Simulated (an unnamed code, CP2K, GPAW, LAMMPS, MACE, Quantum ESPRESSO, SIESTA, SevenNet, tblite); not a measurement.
# Quantum ESPRESSO runs on glassy 83P2O5-8BaO-8K2O (mol %) (75 atoms)

Aim: run glassy 83P2O5-8BaO-8K2O (mol %) (75 atoms) in Quantum ESPRESSO and see how near its forces come to a plane-wave reference.

Calculated with Quantum ESPRESSO 7.5; the method is named at each step.

### Step 1. The starting structure

The cell holds 75 atoms: 20 P, 1 Ba, 2 K and 52 O. Its edges and angles: a = 10.140 Å, b = 10.140 Å, c = 10.140 Å, α = 90.0°, β = 90.0°, γ = 90.0°. 75 atoms (20 P, 1 Ba, 2 K, 52 O) placed at random at 2.53 g/cm³, melted at 4000 K for 10 ps at fixed volume with the Morse and Coulomb pair potential with partial charges (Pedone, Malavasi, Menziani, Cormack and Segre, J. Phys. Chem. B 110, 11780 (2006)). Quenched from 4000 K to 300 K at 20 K/ps and fixed volume, held 10 ps at zero pressure.

The yardstick, on the same geometry:

```
method                                           : Kohn-Sham DFT, PBE, PAW, plane waves (unnamed code); cutoff 420 eV, Γ point, fermi-dirac smearing of 0.05 eV; PAW set soft_2
r.m.s. force component                           : 1.543 eV/Å
longest force                                    : 8.113 eV/Å
pressure                                         : 2.391 GPa
spacing of highest filled and lowest empty level : 0.2593 eV
SCF cycles                                       : 13
time                                             : 9.6 s on 8 threads of Arm Neoverse V1, shared host
CPU time                                         : 68 s
```

### Step 2. PBE, sssp-1.3.0-efficiency, 60/480 Ry

Method: Kohn-Sham DFT, PBE, SSSP efficiency 1.3.0 pseudopotentials, plane waves.

pw.in

```
&control
  calculation = 'scf'
  pseudo_dir = './pseudo'
  outdir = './tmp'
  disk_io = 'none'
  tprnfor = .true.
  tstress = .true.
/
&system
  ibrav = 0
  nat = 75
  ntyp = 4
  ecutwfc = 60
  ecutrho = 480
  nosym = .true.
  occupations = 'smearing'
  smearing = 'fd'
  degauss = 0.003675
/
&electrons
  conv_thr = 3.8e-07
  electron_maxstep = 100
  mixing_beta = 0.4
  mixing_mode = 'plain'
  diagonalization = 'david'
/
ATOMIC_SPECIES
P 30.974 P.upf
Ba 137.327 Ba.upf
K 39.098 K.upf
O 15.999 O.upf
CELL_PARAMETERS angstrom
10.13964 0.00000 0.00000
0.00000 10.13964 0.00000
0.00000 0.00000 10.13964
ATOMIC_POSITIONS crystal
P 0.08868 0.61468 0.60758
P 0.64453 0.10843 0.87626
P 0.27822 0.12003 0.08374
P 0.81104 0.59114 0.48666
P 0.46270 0.53048 0.25459
P 0.30271 0.41090 0.01848
P 0.49650 0.77384 0.80287
P 0.46810 0.47510 0.76448
P 0.99168 0.78222 0.84082
P 0.65682 0.83184 0.54966
P 0.66804 0.34139 0.39520
P 0.75388 0.12157 0.59809
P 0.74684 0.47453 0.89468
P 0.24651 0.95363 0.83154
P 0.83887 0.86753 0.20434
P 0.93258 0.37509 0.21550
P 0.03550 0.64021 0.10338
P 0.90335 0.12315 0.03957
P 0.51796 0.10751 0.27302
P 0.57137 0.76111 0.09332
Ba 0.28164 0.83193 0.35464
K 0.20532 0.23404 0.48942
K 0.07526 0.27198 0.74223
O 0.82562 0.60407 0.34184
O 0.94363 0.76046 0.15739
O 0.61227 0.46816 0.81805
O 0.38005 0.44332 0.89236
O 0.39437 0.45045 0.14202
O 0.70490 0.44692 0.03250
O 0.57602 0.81405 0.68227
O 0.02079 0.69060 0.96121
O 0.76772 0.12748 0.96781
O 0.78098 0.61904 0.87665
O 0.16071 0.72033 0.53562
O 0.68891 0.14191 0.73335
O 0.02351 0.11256 0.95790
O 0.41837 0.12868 0.15860
O 0.56145 0.24165 0.32974
O 0.54339 0.20935 0.91807
O 0.44132 0.03789 0.38286
O 0.56499 0.79518 0.44407
O 0.70725 0.97721 0.56267
O 0.17277 0.48580 0.00783
O 0.91684 0.25006 0.12265
O 0.36017 0.84862 0.80485
O 0.26561 0.26426 0.03863
O 0.46252 0.85877 0.13339
O 0.54383 0.73936 0.94721
O 0.45197 0.63130 0.75486
O 0.11915 0.87180 0.84756
O 0.02195 0.69010 0.72409
O 0.58939 0.96916 0.87349
O 0.88668 0.99553 0.12460
O 0.89770 0.12975 0.60801
O 0.17966 0.08008 0.18306
O 0.52823 0.64169 0.17466
[... 15 atom lines left out ...]
O 0.83738 0.87807 0.34717
O 0.04734 0.36313 0.30922
O 0.16316 0.67647 0.16614
O 0.64362 0.04617 0.22398
K_POINTS gamma
```

Started as:

```bash
$ OMP_NUM_THREADS=1 mpirun -np 4 pw.x -in pw.in > output.txt
```

What it wrote:

```text
Program PWSCF
     gamma-point specific algorithms are used
     one sub-group per band group will be used
     scalapack distributed-memory algorithm (size of sub-group:  2*  2 procs)
     Parallelization info
     sticks:   dense  smooth     PW     G-vecs:    dense   smooth      PW
     Min        3504    1753    437               312317   110482   13863
     Max        3506    1756    440               312326   110492   13868
     Sum       14021    7017   1757              1249289   441943   55467
     bravais-lattice index     =            0
     lattice parameter (alat)  =      19.1611  a.u.
     unit-cell volume          =    7035.0017 (a.u.)^3
     number of atoms/cell      =           75
     number of atomic types    =            4
     number of electrons       =       440.00
     number of Kohn-Sham states=          264
     kinetic-energy cutoff     =      60.0000  Ry
     charge density cutoff     =     480.0000  Ry
     scf convergence threshold =      3.8E-07
     mixing beta               =       0.4000
     number of iterations used =            8  plain     mixing
     Exchange-correlation= SLA  PW   PBX  PBC
                           (   1   4   3   4   0   0   0)
     crystal axes: (cart. coord. in units of alat)
               a(1) = (   1.000000   0.000000   0.000000 )
               a(2) = (   0.000000   1.000000   0.000000 )
               a(3) = (   0.000000   0.000000   1.000000 )
     reciprocal axes: (cart. coord. in units 2 pi/alat)
               b(1) = (  1.000000  0.000000  0.000000 )
               b(2) = (  0.000000  1.000000  0.000000 )
               b(3) = (  0.000000  0.000000  1.000000 )
     PseudoPot. # 1 for P :
     Pseudo is Ultrasoft + core correction, Zval =  5.0
     PseudoPot. # 2 for Ba:
     Pseudo is Projector augmented-wave + core cor, Zval = 10.0
     PseudoPot. # 3 for K :
     Pseudo is Projector augmented-wave + core cor, Zval =  9.0
     PseudoPot. # 4 for O :
     Pseudo is Projector augmented-wave + core cor, Zval =  6.0
     atomic species   valence    mass     pseudopotential
     P                 5.00    30.97400     P ( 1.00)
     Ba               10.00   137.32700     Ba( 1.00)
     K                 9.00    39.09800     K ( 1.00)
     O                 6.00    15.99900     O ( 1.00)
     No symmetry found
   Cartesian axes
     number of k points=     1  Fermi-Dirac smearing, width (Ry)=  0.0037
                       cart. coord. in units 2pi/alat
        k(    1) = (   0.0000000   0.0000000   0.0000000), wk =   2.0000000
     Dense  grid:   624645 G-vectors     FFT dimensions: ( 135, 135, 135)
     Smooth grid:   220972 G-vectors     FFT dimensions: (  96,  96,  96)
     Initial potential from superposition of free atoms
     starting charge     439.9421, renormalised to     440.0000
     Starting wfcs are  309 randomized atomic wfcs
     Self-consistent Calculation
     iteration #  1     ecut=    60.00 Ry     beta= 0.40
     negative rho (up, down):  1.251E-03 0.000E+00
     total energy              =   -3107.25660448 Ry
     estimated scf accuracy    <      20.24355756 Ry
     iteration #  2     ecut=    60.00 Ry     beta= 0.40
     negative rho (up, down):  1.733E-02 0.000E+00
     total energy              =   -3111.92788889 Ry
     estimated scf accuracy    <       1.07684492 Ry
     iteration #  3     ecut=    60.00 Ry     beta= 0.40
     negative rho (up, down):  1.971E-02 0.000E+00
     total energy              =   -3111.89282142 Ry
     estimated scf accuracy    <       1.07588483 Ry
     iteration #  4     ecut=    60.00 Ry     beta= 0.40
     negative rho (up, down):  2.103E-02 0.000E+00
     total energy              =   -3112.14114748 Ry
     estimated scf accuracy    <       0.37757685 Ry
     iteration #  5     ecut=    60.00 Ry     beta= 0.40
     negative rho (up, down):  1.055E-02 0.000E+00
     total energy              =   -3112.11858808 Ry
     estimated scf accuracy    <       0.16397468 Ry
     iteration #  6     ecut=    60.00 Ry     beta= 0.40
     negative rho (up, down):  3.154E-03 0.000E+00
     total energy              =   -3112.11712796 Ry
     estimated scf accuracy    <       0.04672196 Ry
[...]
total energy              =   -3112.11940294 Ry
[...]
iteration # 18     ecut=    60.00 Ry     beta= 0.40
     total energy              =   -3112.11940301 Ry
     estimated scf accuracy    <       0.00000070 Ry
     iteration # 19     ecut=    60.00 Ry     beta= 0.40
     total energy              =   -3112.11940309 Ry
     estimated scf accuracy    <       0.00000209 Ry
     iteration # 20     ecut=    60.00 Ry     beta= 0.40
     End of self-consistent calculation
          k = 0.0000 0.0000 0.0000 ( 27734 PWs)   bands (ev):
   -25.6607 -24.4233 -21.8557 -20.9331 -20.4933 -20.2238 -20.1693 -19.9476
   -19.6577 -19.5749 -19.4560 -19.2736 -19.2077 -19.0585 -18.8471 -18.7462
   -18.7060 -18.5269 -18.3241 -18.2257 -18.0884 -18.0114 -17.9271 -17.7576
   -17.6130 -17.4584 -17.2078 -17.0733 -16.8467 -16.7616 -16.6170 -16.4833
   -15.8726 -15.6792 -15.6300 -15.5456 -15.4852 -15.4579 -15.4132 -15.2630
   -15.2187 -15.0818 -15.0223 -14.8517 -14.6629 -14.6349 -14.5058 -14.2778
[...]
10.0252  10.1267  10.2134  10.2764  10.2917  10.3450  10.4648  10.4961
    10.6006  10.6365  10.7263  10.7721  10.7915  10.8101  10.9474  11.0175
    11.0697  11.1449  11.1686  11.2423  11.3037  11.3751  11.3964  11.4770
     the Fermi energy is     5.5695 ev
!    total energy              =   -3112.11940308 Ry
     estimated scf accuracy    <       0.00000015 Ry
     smearing contrib. (-TS)   =      -0.00365843 Ry
     internal energy E=F+TS    =   -3112.11574465 Ry
     The total energy is F=E-TS. E is the sum of the following terms:
     one-electron contribution =   -1332.69323955 Ry
     hartree contribution      =     889.21545984 Ry
     xc contribution           =    -525.88394750 Ry
     ewald contribution        =   -1162.81051632 Ry
     one-center paw contrib.   =    -979.94350112 Ry
     convergence has been achieved in  20 iterations
     Forces acting on atoms (cartesian axes, Ry/au):
     atom    1 type  1   force =     0.04175943   -0.01871742    0.00785903
     atom    2 type  1   force =    -0.19810499    0.01478521    0.08847245
     atom    3 type  1   force =     0.05464178   -0.05663985    0.16968107
     atom    4 type  1   force =     0.01985367   -0.05423044   -0.19236461
     atom    5 type  1   force =     0.02045675   -0.03624306    0.02735102
     atom    6 type  1   force =    -0.10299339    0.14904561    0.04894882
[...]
atom   73 type  4   force =    -0.03125063   -0.02046448   -0.02423517
     atom   74 type  4   force =     0.00114760   -0.01804567    0.00987519
     atom   75 type  4   force =    -0.02046744    0.02232192   -0.00114246
     Total force =     0.893732     Total SCF correction =     0.000810
     Computing stress (Cartesian axis) and pressure
          total   stress  (Ry/bohr**3)                   (kbar)     P=       30.55
   0.00004216  -0.00007579  -0.00005334            6.20      -11.15       -7.85
  -0.00007579   0.00015583   0.00001327          -11.15       22.92        1.95
  -0.00005334   0.00001327   0.00042513           -7.85        1.95       62.54
     Message from routine punch:
     Nothing written, as per user request (disk_io='none')
```

Banners, paths, timers and routine set-up lines are dropped from the logs unmarked, and long logs keep their key lines alone; longer cuts are marked.

Compared with the plane-wave run:

```yaml
r_m_s_force_component: 1.532 eV/Å
r_m_s_difference_of_force_components: 95.95 meV/Å
longest_difference_of_force_vectors: 328.9 meV/Å
force_difference_over_r_m_s_force: 6.217 %
slope_of_forces_against_the_reference_s: 0.9907
correlation_of_force_components: 0.9981
pressure: 3.055 GPa
pressure_difference: 0.6639 GPa
```

Length of the force difference by element (eV/Å):

```csv
element,atoms,mean,most
Ba,1,0.038,0.038
K,2,0.0019,0.0029
O,52,0.14,0.33
P,20,0.14,0.22
```

The surroundings of Ba21, the only Ba atom, nearest first, numbered as they follow in the input and with coordinates relative to it.

```csv
atom,x,y,z,distance (Å),bonds,Fx,Fy,Fz (eV/Å)
Ba21,0.00,0.00,0.00,0.00,7,0.70,0.05,-0.81
O34,-1.23,-1.13,1.84,2.48,2,0.11,0.31,-0.70
O40,1.62,2.09,0.29,2.66,2,-0.58,0.83,-0.08
O74,-1.20,-1.58,-1.91,2.75,2,0.03,-0.46,0.25
O70,0.79,-2.66,-0.09,2.78,2,-1.11,1.11,1.51
O47,1.83,0.27,-2.24,2.91,2,1.30,-1.00,-0.55
O41,2.87,-0.37,0.91,3.04,2,-0.85,0.74,-0.63
O55,-1.03,2.52,-1.74,3.23,2,-0.32,-0.25,0.27
O56,2.50,-1.93,-1.82,3.65,2,1.70,-1.52,-0.26
```

Forces lie 6.2 % from the reference's.

### Step 3. Summary of results

```
force difference from the reference : QE PBE, sssp-1.3.0-efficiency, 60/480 Ry, 6.2 %
```

PBE on plane waves or a grid with other potentials, cutoffs or grids differs from the reference by 6.2 % (QE PBE, sssp-1.3.0-efficiency, 60/480 Ry) of the r.m.s. force; potentials, valence shells or grid differ, and the table alone doesn't part them (QE's 60 Ry are 816 eV, against the reference's 420 eV). In our tests on small cells the SSSP efficiency potentials stood apart from two norm-conserving sets, for C–F bonds most and for P–O bonds less, so differences between them and other runs here needn't be the other run's error. The quench rate of 20 K/ps is many orders above laboratory rates, so the cell is likely richer in defects and strain than a real sample. The network of bonds at the start is that of the classical potential that made the cell, and needn't be the one that DFT or experiment would give. The reference's stress is far from hydrostatic: its diagonal is -0.1, 1.7, 5.5 GPa, compression counted positive. The electronic-structure runs sample only Γ, in a cell whose shortest periodic width is 10 Å. Spin–orbit coupling is left out, which matters for the levels of the heavy elements.

[Also dropped from logs without a mark: logging warnings of Python, and SIESTA's first energy breakdown and zero terms.]

[Logs are printed without paths, hosts, clocks, repeated set-up lines and the standing remarks that a program may print on its own settings, such as how far it seeks lower states.]

[Hosts, paths, dates, database ids (printed as entryN), source tags and the programs' standing remarks are cut or masked in the printed files.]
